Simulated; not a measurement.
# Li2CuO2: which magnetic order is lowest, part 2 of 2

A self-consistent run ends on one state, which hangs on the start. Several orders of Li2CuO2 are therefore started and their energies compared.

Plane-wave spin-polarised DFT; first run at PBEsol with U = 6 eV on Cu d; each input names its own settings.

So far, largest site moment (μB): step 2 (run 1 (ferro +)) 0.597; step 3 (run 2 (antiferro q=(0,1/2,1/2) +−)) 0.595; step 4 (order 3, typed as antiferro q=(1/2,1/2,1/2) +−) 0.593.

**5. Order 4, typed as antiferro q=(0,1/2,0) +−**

Level of this step: PBEsol with U = 6 eV on Cu d; plane-wave spin-polarised DFT, collinear, default PAW files, self-consistent single point.

The density is converged from the given moments; the state reached depends on that start.

To compare like with like, the orbital state of the lowest run so far is carried over.

The cell is doubled to 10 atoms to hold this order.

This run holds the same structure in another cell (a 10.463 → 5.231 Å, b 9.377 → 10.463 Å, c 3.654 → 5.231 Å, α 90.0 → 148.3°, β 69.6 → 139.1°, γ 26.3 → 52.7°).

input.yaml

```yaml
crystal:
  lattice:
    - [-1.43011, 1.827235, 4.6887]
    - [2.86022, -3.65447, 9.3774]
    - [1.43011, 1.827235, -4.6887]
  atoms:
    - { symbol: Li, position: [0.7869, 0.14345, 0.5] }
    - { symbol: Li, position: [0.7869, 0.64345, 0.5] }
    - { symbol: Li, position: [0.2131, 0.35655, 0.5] }
    - { symbol: Li, position: [0.2131, 0.85655, 0.5] }
    - { symbol: Cu, position: [0.5, 0.0, 0.5], spin: 1.0 }
    - { symbol: Cu, position: [0.5, 0.5, 0.5], spin: -1.0 }
    - { symbol: O, position: [0.3577, 0.17885, 0.0] }
    - { symbol: O, position: [0.3577, 0.67885, 0.0] }
    - { symbol: O, position: [0.6423, 0.32115, 0.0] }
    - { symbol: O, position: [0.6423, 0.82115, 0.0] }
magnetization:
  spin_polarized: true
kpoints:
  mp_grid: { grid: [14, 7, 14] }
hamiltonian:
  xc: pbesol
  hubbard:
    occupation_matrices:
      a2_more:
        matrix:
          - [0.9952, 0.0, 0.0, -0.0069, 0.0]
          - [0.0, 0.9935, 0.0, 0.0, 0.0]
          - [0.0, 0.0, 0.998, 0.0, 0.0]
          - [-0.0069, 0.0, 0.0, 0.9807, 0.0]
          - [0.0, 0.0, 0.0, 0.0, 0.998]
      a2_less:
        matrix:
          - [0.9947, 0.0, 0.0, -0.0081, 0.0]
          - [0.0, 0.4505, 0.0, 0.0, 0.0]
          - [0.0, 0.0, 0.998, 0.0, 0.0]
          - [-0.0081, 0.0, 0.0, 0.9779, 0.0]
          - [0.0, 0.0, 0.0, 0.0, 0.998]
    sites:
      - { site: 4, l: d, u_eff: 6.0, starting_ns: [{ spin: up, occupation_matrix: a2_more }, { spin: down, occupation_matrix: a2_less }] }
      - { site: 5, l: d, u_eff: 6.0, starting_ns: [{ spin: up, occupation_matrix: a2_less }, { spin: down, occupation_matrix: a2_more }] }
scf:
  occupations: { method: fermi_dirac, width: 0.1 }
  lower_state_search: "off"
checkpoint:
  write: ground.run
  compress: false
  write_wavefunctions: false
  write_every: 100000
```

Run with:

```bash
dft run input.yaml --threads 8 --pin off --max-ram 15360MiB --backend cpu --events-out ev --progress --plain --runs-dir out
```

Numbers of over 12 decimals in the logs are rounded to 6 here.

Log:

```text
[...]
Crystal: 10 atoms, lattice volume = 98.018 Å³
Basis set: ecut = 420 eV, 1917 PW (Γ), FFT grids on a1+a3, a2+2a3, a3
Bands: 48, of which v1, the nominal top of the filled ones, is band 37 counted from 1 (36 counted from 0)
Symmetry: 4 space group operations
[...]
k-points: 372 of 1372
[...]
Starting moments: Σ|m| = 2 μB on 2 of 10 sites
[...]
Free energy (F): -16234.677956 eV
[...]
Internal energy: -16234.677379 eV  (E = F + TS)
E sigma→0 (E₀):  -16234.677667 eV
Entropy (-TS):   -0.000577 eV (-0.058 meV/atom)
Fermi energy:    6.823195 eV
[...]
--- Specified on-site occupations, and those of the state reported ---
  electrons in the specified blocks: 18.7690 specified, 18.7660 found
[...]
Occupation matrices written to <dir>
[key lines of the parts left out:]
SCF converged after 14 iterations
Magnetization: 0.0000 μB (37.0000 up, 37.0000 down)
```

It took 15 s on 8 threads of Arm Neoverse V2, shared host; peak memory 2.5 GiB.

The run ends antiferromagnetic, with moments up to 0.600 μB, 1.66 meV an atom above the first run in free energy.

**6. Order 5, typed as antiferro q=(0,0,1/2) +−**

The shells start from the occupation matrices of the lowest run so far, in the hope that the orders share one orbital state.

The cell is doubled to 10 atoms to hold this order.

This run holds the same structure in another cell (b 10.463 → 5.231 Å, c 5.231 → 10.463 Å).

input.yaml, the sections that differ from step 5:

```yaml
crystal:
  lattice:
    - [-1.43011, 1.827235, 4.6887]
    - [1.43011, -1.827235, 4.6887]
    - [2.86022, 3.65447, -9.3774]
  atoms:
    - { symbol: Li, position: [0.7869, 0.2869, 0.25] }
    - { symbol: Li, position: [0.7869, 0.2869, 0.75] }
    - { symbol: Li, position: [0.2131, 0.7131, 0.25] }
    - { symbol: Li, position: [0.2131, 0.7131, 0.75] }
    - { symbol: Cu, position: [0.5, 0.0, 0.25], spin: 1.0 }
    - { symbol: Cu, position: [0.5, 0.0, 0.75], spin: -1.0 }
    - { symbol: O, position: [0.3577, 0.3577, 0.0] }
    - { symbol: O, position: [0.3577, 0.3577, 0.5] }
    - { symbol: O, position: [0.6423, 0.6423, 0.0] }
    - { symbol: O, position: [0.6423, 0.6423, 0.5] }
kpoints:
  mp_grid: { grid: [14, 14, 7] }
# magnetization, hamiltonian, scf, checkpoint: as in step 5
```

Log:

```text
[...]
Crystal: 10 atoms, lattice volume = 98.018 Å³
Basis set: ecut = 420 eV, 1907 PW (Γ), FFT grids on a1+a2+a3, a2, −a1+a2
Bands: 48, of which v1, the nominal top of the filled ones, is band 37 counted from 1 (36 counted from 0)
Symmetry: 4 space group operations
[...]
k-points: 372 of 1372
[...]
Starting moments: Σ|m| = 2 μB on 2 of 10 sites
[...]
Free energy (F): -16234.677848 eV
[...]
Internal energy: -16234.677279 eV  (E = F + TS)
E sigma→0 (E₀):  -16234.677564 eV
Entropy (-TS):   -0.000569 eV (-0.057 meV/atom)
Fermi energy:    6.824998 eV
[...]
--- Specified on-site occupations, and those of the state reported ---
  electrons in the specified blocks: 18.7690 specified, 18.7658 found
[...]
Occupation matrices written to <dir>
[key lines of the parts left out:]
SCF converged after 14 iterations
Magnetization: 0.0000 μB (37.0000 up, 37.0000 down)
```

Wall time 16 s (8 threads); peak memory 2.5 GiB; 2 min of CPU time.

The run ends antiferromagnetic, with moments up to 0.600 μB, 1.67 meV an atom above the first run in free energy.

**7. Run 6 (antiferro q=(0,1/2,1/2) +−)**

An open shell under U can end in several orbital states, so this order is run again from the occupation matrices of the lowest run so far.

input.yaml, the sections that differ from step 6:

```yaml
crystal:
  lattice:
    - [-1.43011, 1.827235, 4.6887]
    - [2.86022, -3.65447, 9.3774]
    - [2.86022, 0.0, 0.0]
  atoms:
    - { symbol: Li, position: [0.7869, 0.89345, 0.5] }
    - { symbol: Li, position: [0.7869, 0.39345, 0.5] }
    - { symbol: Li, position: [0.2131, 0.10655, 0.5] }
    - { symbol: Li, position: [0.2131, 0.60655, 0.5] }
    - { symbol: Cu, position: [0.5, 0.75, 0.5], spin: 1.0 }
    - { symbol: Cu, position: [0.5, 0.25, 0.5], spin: -1.0 }
    - { symbol: O, position: [0.3577, 0.17885, 0.0] }
    - { symbol: O, position: [0.3577, 0.67885, 0.0] }
    - { symbol: O, position: [0.6423, 0.32115, 0.0] }
    - { symbol: O, position: [0.6423, 0.82115, 0.0] }
kpoints:
  mp_grid: { grid: [14, 7, 14] }
# magnetization, hamiltonian, scf, checkpoint: as in step 6
```

Log:

```text
[...]
Crystal: 10 atoms, lattice volume = 98.018 Å³
Basis set: ecut = 420 eV, 1909 PW (Γ)
Bands: 48, of which v1, the nominal top of the filled ones, is band 37 counted from 1 (36 counted from 0)
Symmetry: 4 space group operations
[...]
k-points: 372 of 1372
[...]
Starting moments: Σ|m| = 2 μB on 2 of 10 sites
[...]
Free energy (F): -16234.701284 eV
[...]
Internal energy: -16234.700404 eV  (E = F + TS)
E sigma→0 (E₀):  -16234.700844 eV
Entropy (-TS):   -0.000880 eV (-0.088 meV/atom)
Fermi energy:    6.901622 eV
[...]
--- Specified on-site occupations, and those of the state reported ---
  electrons in the specified blocks: 18.7690 specified, 18.7745 found
[...]
Occupation matrices written to <dir>
[key lines of the parts left out:]
SCF converged after 15 iterations
Magnetization: 0.0000 μB (37.0000 up, 37.0000 down)
```

The job ended after 17 s (8 threads; peak memory 2.5 GiB; 2.2 min of CPU time).

The run ends antiferromagnetic, with moments up to 0.595 μB, 0.669 meV an atom below the first run in free energy.

It ends on the same state as the earlier run of this order.

**8. Order 7, typed as ferro +**

The same order again, its shells started from the orbital state of the lowest run.

input.yaml

```yaml
crystal:
  lattice:
    - [-1.43011, 1.827235, 4.6887]
    - [1.43011, -1.827235, 4.6887]
    - [1.43011, 1.827235, -4.6887]
  atoms:
    - { symbol: Li, position: [0.7869, 0.2869, 0.5] }
    - { symbol: Li, position: [0.2131, 0.7131, 0.5] }
    - { symbol: Cu, position: [0.5, 0.0, 0.5], spin: 1.0 }
    - { symbol: O, position: [0.3577, 0.3577, 0.0] }
    - { symbol: O, position: [0.6423, 0.6423, 0.0] }
magnetization:
  spin_polarized: true
kpoints:
  mp_grid: { grid: [14, 14, 14] }
hamiltonian:
  xc: pbesol
  hubbard:
    occupation_matrices:
      a2_more:
        matrix:
          - [0.9952, 0.0, 0.0, -0.0069, 0.0]
          - [0.0, 0.9935, 0.0, 0.0, 0.0]
          - [0.0, 0.0, 0.998, 0.0, 0.0]
          - [-0.0069, 0.0, 0.0, 0.9807, 0.0]
          - [0.0, 0.0, 0.0, 0.0, 0.998]
      a2_less:
        matrix:
          - [0.9947, 0.0, 0.0, -0.0081, 0.0]
          - [0.0, 0.4505, 0.0, 0.0, 0.0]
          - [0.0, 0.0, 0.998, 0.0, 0.0]
          - [-0.0081, 0.0, 0.0, 0.9779, 0.0]
          - [0.0, 0.0, 0.0, 0.0, 0.998]
    sites:
      - { site: 2, l: d, u_eff: 6.0, starting_ns: [{ spin: up, occupation_matrix: a2_more }, { spin: down, occupation_matrix: a2_less }] }
scf:
  occupations: { method: fermi_dirac, width: 0.1 }
  lower_state_search: "off"
checkpoint:
  write: ground.run
  compress: false
  write_wavefunctions: false
  write_every: 100000
```

Log:

```text
[...]
Crystal: 5 atoms, lattice volume = 49.009 Å³
Basis set: ecut = 420 eV, 949 PW (Γ), FFT grids on a1+a3, a2+a3, a3
Bands: 24, of which v1, the nominal top of the filled ones, is band 19 counted from 1 (18 counted from 0)
Symmetry: 8 space group operations
[...]
k-points: 428 of 2744
[...]
Starting moments: Σ|m| = 1 μB on 1 of 5 sites
[...]
Free energy (F): -8117.347298 eV
[...]
Internal energy: -8117.346706 eV  (E = F + TS)
E sigma→0 (E₀):  -8117.347002 eV
Entropy (-TS):   -0.000591 eV (-0.118 meV/atom)
Fermi energy:    6.889576 eV
[...]
--- Specified on-site occupations, and those of the state reported ---
  electrons in the specified blocks: 9.3845 specified, 9.3858 found
[...]
Occupation matrices written to <dir>
[key lines of the parts left out:]
SCF converged after 17 iterations
Magnetization: 0.9991 μB (18.9996 up, 18.0004 down)
```

Wall time 9 s (8 threads); peak memory 1.1 GiB.

The run ends ferromagnetic, with moments up to 0.597 μB.

It ends on the same state as the earlier run of this order.

**9. Energies of the orders**

Lowest of the starts tried; no proof of the ground state. Ranking, by row:

```csv
typed order,final state,order kept,energy over the lowest (meV an atom),energy (meV a magnetic atom),largest moment (μB),net moment (μB a cell),atoms
"antiferro q=(1/2,1/2,1/2) +-",antiferromagnetic,yes,0,0,0.593,0,10
"antiferro q=(0,1/2,1/2) +-",antiferromagnetic,yes,0.403,2.015,0.595,0,10
ferro +,ferromagnetic,yes,1.072,5.359,0.597,0.999,5
"antiferro q=(0,1/2,0) +-",antiferromagnetic,yes,2.736,13.68,0.6,0,10
"antiferro q=(0,0,1/2) +-",antiferromagnetic,yes,2.747,13.73,0.6,0,10
```

**10. Results**

| Item | Value |
| --- | --- |
| lowest state found | antiferromagnetic (typed antiferro q=(1/2,1/2,1/2) +−) |
| largest site moment in that state | 0.593 μB |
| net moment a cell in that state | 0 μB |
| next state | antiferromagnetic, 2.01 meV a magnetic atom higher |

Of the runs that finished, the antiferromagnetic state from the start «antiferro q=(1/2,1/2,1/2) +−» lies lowest, with moments up to 0.593 μB, 2.0 meV a magnetic atom below the next, another antiferromagnetic state. The moments on Cu change by no more than 2 % between the orders, so they keep their size.

To bear in mind: Only the starts of this study were tried; further patterns, canted and longer-period orders are not in the ranking. Computed site moments are spin alone, inside a sphere; measured ones hold the orbital part as well. The cell is a database entry; whether it is the phase that this substance takes at low temperature was not checked, so the results belong to this structure alone. The program's own search for lower states was off in the run that this rests on.

Comparison with the measured values:

| quantity | measured | PBEsol with U = 6 eV on Cu d |
| --- | --- | --- |
| moment (Cu) (μB) | 0.96 | 0.59 (-38.3 %) |

Measured values from arxiv:cond-mat/0308209 (2003).

Verdict: The moment is off by -38.3 %. No cell relaxation is part of this session.

[Logs and program files are shortened in this print: banners, set-up blocks, solver, clock and traceback lines can be left out without a mark of their own.]

[Logs are printed without paths, hosts, clocks, repeated set-up lines and the standing remarks that a program may print on its own settings, such as how far it seeks lower states.]

[Hosts, paths, dates, database ids (printed as entryN), source tags and the programs' standing remarks are cut or masked in the printed files.]

[Where a cell is said to come from a database of computed structures, the database is the Materials Project.]
